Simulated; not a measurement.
# The substitutional impurity Ru_Al in AlH3 (R-3c) at charge +2, part 2 of 2

One charge state (+2) of a substitutional impurity in AlH3 (R-3c), run in a cell of 64 host atoms with 1 Al taken out and 1 Ru put in.

Plane-wave PAW DFT, PBEsol and r2SCAN; relaxation and single points of a defect supercell at fixed charge in a uniform background.

So far: Set-up; Relaxation, PBEsol.

## (3) Single point on the relaxed structure

Level of this step: plane-wave PAW DFT, PBEsol; single point of a charged defect supercell on the structure relaxed with PBEsol.

Defect states can disperse in a cell of this size, so the energy is taken again at a 2×2×2 shifted mesh, on the relaxed structure. This run also reports how far each state near the gap is spread, and the spin density at the nuclei.

The sampling is now a 2×2×2 shifted mesh.

qp2_M1.point/input.yaml reads:

```yaml
crystal:
  checkpoint: "../qp2_M1.relax.run"
  host: checkpoint
total_charge: 2
basis:
  ecutwfc: 420
  xc_grid: 2
hamiltonian:
  xc: pbesol
kpoints:
  mp_grid: { grid: [2, 2, 2], shift: [0.5, 0.5, 0.5] }
magnetization:
  spin_polarized: true
  initial_magnetization: 1
  spin_locking: { lock_magnetization: hard }
scf:
  occupations: { method: fermi_dirac, width: 0.01 }
  max_iter: 100
output:
  forces: true
  eigenvalues: true
  charged_corrections:
    epsilon: [4.97, 4.97, 5.17]
    static_epsilon: [11.61, 11.61, 14.44]
    defect_position: [0.5, 0.5, 0.5]
  eigenstates: { localisation: true }
  populations: true
  efg: {}
checkpoint:
  read: "../qp2_M1.relax.run"
  write: "../qp2_M1.point.run"
  compress: false
  write_wavefunctions: false
  write_every: 100000
```

The run is started by

```bash
$ dft run input.yaml --threads 2 --pin off --max-ram 3768MiB --backend cpu --events-out ev --progress --plain --runs-dir out
```

Numbers of over 12 decimals in the logs are rounded to 6 here.

What it wrote:

```text
[...]
crystal.checkpoint: the structure is that of <dir>, a `relax` run, at its step 25: its result, under pbesol at a charge of 2 e; 64 atoms read, 1 with a starting moment; crystal.structure_sha256 for this input is
Ru: output.efg is read without spin–orbit coupling, which moves field gradients at and beside such atoms by some per cent and up to a factor of two; PAW files take it under magnetization.noncollinear and magnetization.spin_orbit
[...]
Crystal: 64 atoms, lattice volume = 513.518 Å³
Basis set: ecut = 420 eV, 10017 PW (Γ), exchange–correlation on 128×128×128 points (8 copies of the dense FFT grid, shifted against one another)
Bands: 118, of which v1, the nominal top of the filled ones, is band 54 counted from 1 (53 counted from 0)
Symmetry: 1 space group operations
[...]
k-points: 4 of 8 (time reversal used)
[...]
Starting moments: Σ|m| = 1 μB on 1 of 64 sites; this step starts from the density that it was given
[...]
SCF iter   7: F=-14441.154987 eV  HF=-14441.154987 eV  |F-HF|=4.94e-8  |Δ(HF+E_count)|=   9.41e-7  Δρ=1.30e-6 (↑1.30e-6 ↓1.30e-6)  dr2=5.85e-8  dr2_m=4.06e-10  M=1.000 μB ∫|m|=1.045 μB  ethr=9.35e-11  ⟨swp⟩=8.0  Hψ=5010  notcnv=0
SCF 1 converged in 7 iterations: F = -14441.154987 eV  dr2 = 5.85e-8
[...]
SCF converged after 7 iterations
Stability checked in part: among states of this total moment the steps that led to this state did not find it unstable. No probe was made; neither looks for a lower state of another moment (fixed_total_moment; see scf.lower_state_search)
Magnetization: 1.0000 μB (54.0000 up, 53.0000 down)
Absolute magnetization: 1.0455 μB (∫|ρ↑−ρ↓|, with the PAW one-centre terms)
[...]
Per-site moments (μB) at R_I (Å): [(0.00138965, 0.708591), (0.000979501, 0.690989), (0.014679, 0.715681), [... 61 left out ...]
Free energy (F): -14441.154987 eV
[...]
Internal energy: -14441.154987 eV  (E = F + TS)
E sigma→0 (E₀):  -14441.154987 eV
Fermi energy:    3.731253 (↑ 4.212694, ↓ 3.034621) eV
[...]
--- Forces (eV/Å), atoms counted from 1 ---
  atom   1  Al     0.06131931     0.03771854    -0.06349585
  atom   2  Al    -0.02254314    -0.03031927    -0.00371366
  [... 10 atoms left out ...]
  atom  13  H     -0.05775958     0.09606183     0.06938834
  atom  14  H      0.03323360     0.01282889     0.03936468
  [... 6 atoms left out ...]
  atom  21  H     -0.04300658    -0.01331351     0.02981487
  [... 1 atom left out ...]
  atom  23  H     -0.01700110    -0.05553878     0.04972760
  [... 4 atoms left out ...]
  atom  28  H     -0.10652414     0.10808452    -0.03045677
  [... 9 atoms left out ...]
  atom  38  H      0.05735934    -0.05761508     0.03645102
  atom  39  H     -0.14271991     0.03481193    -0.01149624
  [... 3 atoms left out ...]
  atom  43  H     -0.04775563    -0.02142971    -0.03653336
  [... 12 atoms left out ...]
  atom  56  H     -0.06719345    -0.07757110    -0.02297228
  [... 1 atom left out ...]
  atom  58  Ru     0.01569692    -0.07729220    -0.07858622
  [... 6 atoms left out ...]
  max |Σ_I F_I| component: 2.01e-5 eV/Å
--- PAW observables at the nuclei: V_zz in 10²¹ V/m², potentials from the cell's mean, atoms counted from 1 ---
  [... 24 lines on atoms farther from the defect left out ...]
  atom  13  H  V_zz =    +1.252891   η = 0.0849   by run symmetry: allowed
            electrostatic potential = -37.200938 V   contact ρ = 2.548896 e/Å³   contact ρ_s (e/Å³): all electrons +0.074308, valence +0.074611
  atom  14  H  V_zz =    +1.031169   η = 0.3445   by run symmetry: allowed
[...]
atom  21  H  V_zz =    +1.166262   η = 0.2395   by run symmetry: allowed
[...]
atom  23  H  V_zz =    +1.356152   η = 0.0102   by run symmetry: allowed
[...]
atom  28  H  V_zz =    +1.028458   η = 0.3940   by run symmetry: allowed
[...]
atom  38  H  V_zz =    +0.850490   η = 0.5018   by run symmetry: allowed
[...]
atom  39  H  V_zz =    +0.811473   η = 0.5873   by run symmetry: allowed
[...]
atom  43  H  V_zz =    +1.071180   η = 0.5439   by run symmetry: allowed
[...]
atom  56  H  V_zz =    +1.125192   η = 0.3258   by run symmetry: allowed
[...]
atom  58  Ru V_zz =   +12.377603   η = 0.9638   by run symmetry: allowed
[...]
F Makov-Payne    = n/a  (the rows are of the electrons' constant alone; dft place-levels tells what screens the charge)
[...]
--- Band table (eV; the first three rows and the last of 8) ---
[...]
[... further k-points left out ...]
--- Löwdin populations: 64 sites ---
  site symbol       q [e]    m [muB]
     0     Al      2.3077     0.0101
     1     Al      2.3331     0.0114
  [... 10 atoms left out ...]
    12      H      1.0232     0.0669
    13      H      1.1760     0.0019
  [... 6 atoms left out ...]
    20      H      1.1769    -0.0000
  [... 1 atom left out ...]
    22      H      0.9402     0.0147
  [... 4 atoms left out ...]
    27      H      0.9784     0.0283
  [... 9 atoms left out ...]
    37      H      1.0694     0.0176
    38      H      1.1241     0.0062
  [... 3 atoms left out ...]
    42      H      1.0495     0.0294
  [... 12 atoms left out ...]
    55      H      1.0337     0.0112
  [... 1 atom left out ...]
    57     Ru     15.7356     0.4434
  [... 6 atoms left out ...]
  spilling = 0.008205 (of n_electrons = 107.000000)
```

Wall time 66 s (2 threads of Arm Neoverse V2, shared host); peak memory 1.3 GiB.

Reading the cycles: dr2 is the Hartree energy of the density residual (eV), the measure of convergence; HF is the Harris–Foulkes estimate of the energy, which meets the free energy F at convergence.

Under PBEsol at a 2×2×2 shifted mesh the largest force component on this structure is 0.17 eV/Å, so it isn't at rest in these settings.

States next to the filling edge at the first k-point, on the run's own zero (eigenstates.tsv). The participation number counts the atoms that a state is spread over, of 64; bands count from 0.

```tsv
spin	band	energy (eV)	occupation	participation	largest share on	share
down	47	1.379	1.00	32.8	H3	0.07
down	48	1.487	1.00	30.8	Ru58	0.10
down	49	1.599	1.00	35.5	H29	0.06
down	50	1.708	1.00	32.1	H60	0.08
down	51	1.766	1.00	32.9	H63	0.07
down	52	1.878	1.00	32.5	Ru58	0.08
down	53	3.982	0.00	8.2	Ru58	0.32
down	54	5.081	0.00	46.0	Al10	0.05
down	55	5.299	0.00	34.3	Ru58	0.10
down	56	5.581	0.00	51.0	Ru58	0.06
down	57	5.723	0.00	51.4	Ru58	0.04
up	48	1.448	1.00	32.8	H4	0.09
up	49	1.571	1.00	36.5	H32	0.06
up	50	1.679	1.00	34.0	H60	0.06
up	51	1.743	1.00	31.2	H63	0.07
up	52	1.843	1.00	35.3	H48	0.06
up	53	3.521	1.00	8.6	Ru58	0.30
up	54	5.040	0.00	44.6	Ru58	0.05
up	55	5.226	0.00	32.7	Ru58	0.11
up	56	5.523	0.00	50.3	Ru58	0.05
up	57	5.680	0.00	46.8	Ru58	0.06
up	58	5.731	0.00	53.2	Ru58	0.04
```

Under PBEsol at the first k-point of a 2×2×2 shifted mesh, the highest filled state is spin up, spread over 9 of 64 atoms, and the lowest empty one, 0.46 eV above it, is spin down, spread over 8 of 64 atoms.

Löwdin populations of the atoms near the centre, and their excess over far atoms of the same element, which can also hold differences between inequivalent host sites (the log counts sites from 0):

```tsv
atom	distance from the centre (Å)	electrons	excess
H23	0.59	0.940	-0.244
Ru58	1.03	15.736	-
H56	1.26	1.034	-0.151
H28	1.60	0.978	-0.206
H13	1.69	1.023	-0.161
H38	1.86	1.069	-0.115
H43	2.16	1.050	-0.135
H39	2.69	1.124	-0.060
```

The largest moments in the atoms' spheres: Ru58 0.21, H52 0.04, H13 0.02, H3 0.01, H43 0.01, H38 0.01 μB.

Contact couplings A = (2/3) μ0 ge μB gN μN ρs / (2S h), for each element's most abundant magnetic isotope:

```tsv
atom	isotope	distance from the centre (Å)	contact spin density (e/Å³)	A (MHz)
Al18	27Al	4.30	0.662	114.4
H52	1H	3.14	0.125	82.9
H13	1H	1.69	0.0743	49.2
H3	1H	3.98	0.0561	37.1
H43	1H	2.16	0.0429	28.4
H8	1H	3.95	0.0307	20.3
Al33	27Al	3.25	0.114	19.7
Al34	27Al	4.28	0.105	18.1
Al10	27Al	4.28	0.0971	16.8
Al57	27Al	5.32	0.0909	15.7
```

## (4) Single point, r2SCAN

r2SCAN on the same structure is run to see how far the result rests on the functional, though not on the errors that semilocal functionals share; the sampling changes too, to the zone centre alone, so differences hold both changes. This run also reports how far each state near the gap is spread, and the spin density at the nuclei.

The sampling is now the zone centre alone.

qp2_M1.r2scan/input.yaml, as its differences from qp2_M1.point/input.yaml of step 3:

```diff
@@ -5,8 +5,8 @@
 basis:
-  ecutwfc: 420
+  ecutwfc: 500
   xc_grid: 2
 hamiltonian:
-  xc: pbesol
+  xc: r2scan
 kpoints:
-  mp_grid: { grid: [2, 2, 2], shift: [0.5, 0.5, 0.5] }
+  mp_grid: { grid: [1, 1, 1] }
 magnetization:
@@ -29,4 +29,3 @@
 checkpoint:
-  read: "../qp2_M1.relax.run"
-  write: "../qp2_M1.point.run"
+  write: "../qp2_M1.r2scan.run"
   compress: false
```

What it wrote:

```text
[...]
Warning: This run holds its total moment fixed (magnetization.spin_locking.lock_magnetization: hard) and mixes its density by anderson or broyden (scf.mixing.algorithm, typed or taken by auto). [...]
[...]
Crystal: 64 atoms, lattice volume = 513.518 Å³
Basis set: ecut = 500 eV, 12953 PW (Γ), exchange–correlation on 144×144×144 points (8 copies of the dense FFT grid, shifted against one another)
Bands: 118, of which v1, the nominal top of the filled ones, is band 54 counted from 1 (53 counted from 0)
Symmetry: 1 space group operations
[...]
k-points: 1
[...]
Starting moments: Σ|m| = 1 μB on 1 of 64 sites
[...]
atom  58  Ru V_zz =   -13.100746   η = 0.8809   by run symmetry: allowed
[...]
--- Band table (eV) ---
[...]
--- Löwdin populations: 64 sites ---
  site symbol       q [e]    m [muB]
     0     Al      2.1600     0.0064
     1     Al      2.2036     0.0083
  [... 10 atoms left out ...]
    12      H      1.0627     0.0872
    13      H      1.2253     0.0026
  [... 6 atoms left out ...]
    20      H      1.2227    -0.0004
  [... 1 atom left out ...]
    22      H      0.9424     0.0135
  [... 4 atoms left out ...]
    27      H      1.0018     0.0330
  [... 9 atoms left out ...]
    37      H      1.1046     0.0235
    38      H      1.1716     0.0060
  [... 3 atoms left out ...]
    42      H      1.0780     0.0270
  [... 12 atoms left out ...]
    55      H      1.0558     0.0069
  [... 1 atom left out ...]
    57     Ru     15.6543     0.5155
  [... 6 atoms left out ...]
  spilling = 0.008709 (of n_electrons = 107.000000)
[key lines of the parts left out:]
SCF converged after 14 iterations
Magnetization: 1.0000 μB (54.0000 up, 53.0000 down)
Free energy (F): -14769.400224 eV
Fermi energy:    3.758517 (↑ 4.101410, ↓ 2.917513) eV
```

Run time: 61 s. Hardware: 2 threads; peak memory 1.2 GiB.

Under r2SCAN at the zone centre alone the largest force component on this structure is 0.56 eV/Å, so it isn't at rest in these settings.

Under r2SCAN at the zone centre alone, the highest filled state is spin up, spread over 8 of 64 atoms, and the lowest empty one, 1.04 eV above it, is spin down, spread over 7 of 64 atoms.

The largest moments in the atoms' spheres: Ru58 0.25, H52 0.03, H13 0.03, H43 0.01, H38 0.01, H37 0.01 μB.

Contact couplings A = (2/3) μ0 ge μB gN μN ρs / (2S h), for each element's most abundant magnetic isotope:

```tsv
atom	isotope	distance from the centre (Å)	contact spin density (e/Å³)	A (MHz)
H13	1H	1.69	0.116	77.1
H52	1H	3.14	0.109	72.5
Al18	27Al	4.30	0.394	68.1
H37	1H	3.99	0.0429	28.4
H3	1H	3.98	0.0428	28.4
```

## (5) A twin run

The same structure is run with another model, to see what that does to the forces and levels; the change is named below.

qp2_M1.try0/input.yaml reads:

```yaml
crystal:
  lattice:
    - [4.34545329, 2.50884866, 7.8504545]
    - [-4.34545329, 2.50884866, 7.8504545]
    - [0.0, -5.01769722, 7.85045453]
  atoms:
    - { symbol: Al, position: [0.24628185, 0.25534852, 0.24958275] }
    - { symbol: Al, position: [-0.02900883, 0.01852052, 0.00826723] }
[... 10 atom lines left out ...]
    - { symbol: H, position: [0.4887285, 0.30170317, 0.54816407] }
    - { symbol: H, position: [0.13326082, 0.4622899, 0.78067452] }
[... 6 atom lines left out ...]
    - { symbol: H, position: [0.43287666, 0.79910638, 0.13550319] }
[... 1 atom line left out ...]
    - { symbol: H, position: [0.41903617, 0.5387215, 0.51498619] }
[... 3 atom lines left out ...]
    - { symbol: H, position: [0.20383279, 0.87412221, 0.55303498] }
    - { symbol: H, position: [0.54335614, 0.32141636, 0.67877927] }
[... 9 atom lines left out ...]
    - { symbol: H, position: [0.57454822, 0.49714452, 0.26885622] }
    - { symbol: H, position: [0.76947732, 0.17596095, 0.45781834] }
[... 3 atom lines left out ...]
    - { symbol: H, position: [0.76112248, 0.41001684, 0.51834573] }
[... 5 atom lines left out ...]
    - { symbol: Al, position: [0.75964017, 0.7318516, 0.25638933] }
[... 6 atom lines left out ...]
    - { symbol: H, position: [0.5579564, 0.63222536, 0.40979556] }
[... 1 atom line left out ...]
    - { symbol: Ru, position: [0.63152092, 0.40737968, 0.45264025], spin: 1.0 }
[... 5 atom lines left out ...]
    - { symbol: H, position: [0.53000787, 0.71620577, 0.8739148] }
  host:
    repeats: [2, 2, 2]
    atoms:
      - { symbol: Al, position: [0.5, 0.5, 0.5] }
      - { symbol: Al, position: [0.0, 0.0, 0.0] }
      # ... 6 more atoms of the perfect host
total_charge: 2
basis:
  ecutwfc: 420
  xc_grid: 2
hamiltonian:
  xc: lda
kpoints:
  mp_grid: { grid: [1, 1, 1] }
magnetization:
  spin_polarized: true
  initial_magnetization: 1
  spin_locking: { lock_magnetization: hard }
scf:
  occupations: { method: fixed }
  initial_density: { chi_scale: 0.3 }
  max_iter: 100
output:
  forces: true
  eigenvalues: true
  charged_corrections:
    epsilon: [4.97, 4.97, 5.17]
    static_epsilon: [11.61, 11.61, 14.44]
    defect_position: [0.5, 0.5, 0.5]
```

What it wrote:

```text
[...]
Crystal: 64 atoms, lattice volume = 513.518 Å³
Basis set: ecut = 420 eV, 10017 PW (Γ), exchange–correlation on 128×128×128 points (8 copies of the dense FFT grid, shifted against one another)
Bands: 118, of which v1, the nominal top of the filled ones, is band 54 counted from 1 (53 counted from 0)
Symmetry: 1 space group operations
[...]
k-points: 1
[...]
Starting moments: Σ|m| = 1 μB on 1 of 64 sites
[...]
SCF iter   1: F=—  HF=-14238.402227 eV  |F-HF|=—  |Δ(HF+E_count)|=         —  Δρ=7.61e-2 (↑7.61e-2 ↓6.02e-2)  dr2=2.08e2  dr2_m=4.98e-1  M=1.000 μB ∫|m|=1.069 μB  β_m=0.30  ethr=3.10e-3  ⟨swp⟩=5.0  Hψ=831  notcnv=0  defer=117
[...]
SCF iter  11: F=-14206.482503 eV  HF=-14206.482503 eV  |F-HF|=4.09e-9  |Δ(HF+E_count)|=   5.38e-9  Δρ=5.27e-7 (↑5.27e-7 ↓4.70e-7)  dr2=7.35e-9  dr2_m=3.22e-10  M=1.000 μB ∫|m|=1.048 μB  ethr=9.35e-11  ⟨swp⟩=16.5  Hψ=1910  notcnv=0
SCF 1 converged in 11 iterations: F = -14206.482503 eV  dr2 = 7.35e-9
[...]
SCF converged after 11 iterations
[...]
Magnetization: 1.0000 μB (54.0000 up, 53.0000 down)
Absolute magnetization: 1.0496 μB (∫|ρ↑−ρ↓|, with the PAW one-centre terms)
[...]
Per-site moments (μB) at R_I (Å): [(0.00102631, 0.708591), (0.000780434, 0.690989), (0.012154, 0.715681), [... 61 left out ...]
Free energy (F): -14206.482503 eV
[...]
Internal energy: -14206.482503 eV  (E = F + TS)
E sigma→0 (E₀):  -14206.482503 eV
Fermi energy:    3.393639 (↑ 3.393639, ↓ 1.732628) eV
[...]
--- Forces (eV/Å), atoms counted from 1 ---
  atom   1  Al     0.00299073    -0.01823382     0.00508509
  atom   2  Al     0.01453900     0.00602385     0.00735760
  [... 10 atoms left out ...]
  atom  13  H      0.00372397     0.01505967     0.03004712
  atom  14  H      0.00912612    -0.03160666    -0.01323588
  [... 6 atoms left out ...]
  atom  21  H     -0.01996963    -0.00068741    -0.01000542
  [... 1 atom left out ...]
  atom  23  H      0.00832898     0.00362329    -0.00297804
  [... 4 atoms left out ...]
  atom  28  H      0.01463685     0.03460184    -0.00066826
  [... 9 atoms left out ...]
  atom  38  H      0.00720465    -0.02599961     0.02888315
  atom  39  H     -0.03526071     0.00607491     0.03873959
  [... 3 atoms left out ...]
  atom  43  H     -0.00115363    -0.02103441    -0.03744946
  [... 12 atoms left out ...]
  atom  56  H      0.03505332     0.00634237    -0.00538009
  [... 1 atom left out ...]
  atom  58  Ru     0.08234883     0.03144618    -0.05287247
  [... 6 atoms left out ...]
  max |Σ_I F_I| component: 7.42e-5 eV/Å
[...]
--- Band table (eV) ---
[...]
```

Elapsed: 8.9 s, on 2 threads; peak memory 0.69 GiB; 17 s of CPU time.

The change under test: hamiltonian.xc = "lda" (was "pbesol") and scf.initial_density.chi_scale = 0.3. Keys that steer the run, such as step limits, occupations and the start, can differ too, as the input shows.

With another functional, other potentials or another cell content the total energies don't compare. The largest force component is 0.082 eV/Å, against 0.006 at the end of the first run.

## (6) What came out

| Property | Result |
| --- | --- |
| charge | +2 |
| total moment | 1.00 μB, locked in the input |
| energy gained in the first finished relaxation of this state as set up | 4.69 eV, from the randomly displaced start |
| largest displacement from the ideal sites (PBEsol) | 1.84 Å |
| neighbours of Ru58 (PBEsol) | H 1.59, H 1.62, H 1.64, H 1.65, H 1.66, H 1.68 Å |
| move of Ru58 off its site | 1.04 Å |
| highest filled state at the first k-point (PBEsol, 2×2×2 shifted mesh) | spin up, spread over 9 of 64 atoms |
| lowest empty state at the first k-point (PBEsol, 2×2×2 shifted mesh) | 0.46 eV above it, spin down, spread over 8 of 64 atoms |
| highest filled state at the first k-point (r2SCAN, zone centre alone) | spin up, spread over 8 of 64 atoms |
| lowest empty state at the first k-point (r2SCAN, zone centre alone) | 1.04 eV above it, spin down, spread over 7 of 64 atoms |

In words: At charge +2 the cell relaxes by 4.69 eV from its start (a figure that depends in part on that start) in its first finished relaxation; after the last one (PBEsol) atoms stand up to 1.84 Å from the ideal sites; at the first k-point (PBEsol, 2×2×2 shifted mesh) the highest filled state is spread over 9 of 64 atoms and the lowest empty one lies 0.46 eV above it. The energy fell by 4.688 eV from the randomly displaced start; against the sites as typed, H28 ends farthest off, by 1.84 Å, once the mean shift is taken out. Ru58 ends 1.03 Å from where it was put, so the defect's name tells the start alone. Under PBEsol at a 2×2×2 shifted mesh the largest force component on this structure is 0.17 eV/Å, so it isn't at rest in these settings. What this leaves open (PBEsol results): the images are only 8.7 Å apart; PBEsol makes the gap too small and tends to spread out bound carriers; spin–orbit coupling, which can matter with heavy atoms, is left out; force components of up to 0.17 eV/Å remain in a run at the final settings.

[Logs are printed without paths, hosts, clocks, repeated set-up lines and the standing remarks that a program may print on its own settings, such as how far it seeks lower states.]

[Hosts, paths, dates, database ids (printed as entryN), source tags and the programs' standing remarks are cut or masked in the printed files.]

[A defect's name tells the site on which it was built; relaxed atoms can leave that site.]

[For some hosts the program warned that the k-mesh of the response run may be too coarse for force constants and the static dielectric constant; such warnings are not shown here.]
